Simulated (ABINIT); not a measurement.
An input for ABINIT 10.8.3 (TlBr (Fm-3m)):

```
acell 3*1.0 Angstrom
rprim 
  0.000000000000 3.342041763500 3.342041763500
  3.342041763500 -0.000000000000 3.342041763500
  3.342041763500 3.342041763500 0.000000000000
ntypat 2
znucl 81 35
natom 2
typat 1 2
xred 
  0.000000000000 0.000000000000 0.000000000000
  0.500000000000 0.500000000000 0.500000000000
pp_dirpath "pseudos"
pseudos "Tl.upf, Br.upf"
ecut 27
ngkpt 4 4 4
nshiftk 1
shiftk 0 0 0
kptopt 1
chksymbreak 0
istwfk *1
occopt 1
irdwfk 1
optdriver 3
nband 113
ecuteps 5.6
inclvkb 2
awtr 1
symchi 1
gwcalctyp 2
nfreqre 4
freqremax 40 eV
nfreqim 4
spmeth 1
nomegasf 120
indata_prefix "in"
outdata_prefix "out"
tmpdata_prefix "tmp"
```

```sh
OMP_NUM_THREADS=1 mpirun -n 4 abinit run.abi > log
```

How long will it take on 4 MPI ranks of Arm Neoverse V1, shared host, and how much memory?

It took 78 s; on shared hardware allow 39 s to 2.6 min. Peak host memory was 1.4 GiB.

[Paths, hosts, dates, memory and timing lines, banners, echoed tables and standing remarks are left out of the program output.]

[Logs are printed without paths, hosts, clocks, repeated set-up lines and the standing remarks that a program may print on its own settings, such as how far it seeks lower states.]

[Runs of the session that timed out or met a known fault of the program may be left out.]

[Hosts, paths, dates, database ids (printed as entryN), source tags and the programs' standing remarks are cut or masked in the printed files.]

[G0W0 gaps are taken among the corrected bands and points alone; a level outside them can change the order at an edge.]

[Where the unnamed code stands beside ABINIT at settings called matched, ABINIT's density can come from a denser mesh and the files from another edition; pairs whose starting gaps differed by over 0.03 eV were left out, so agreement reads better than it is.]
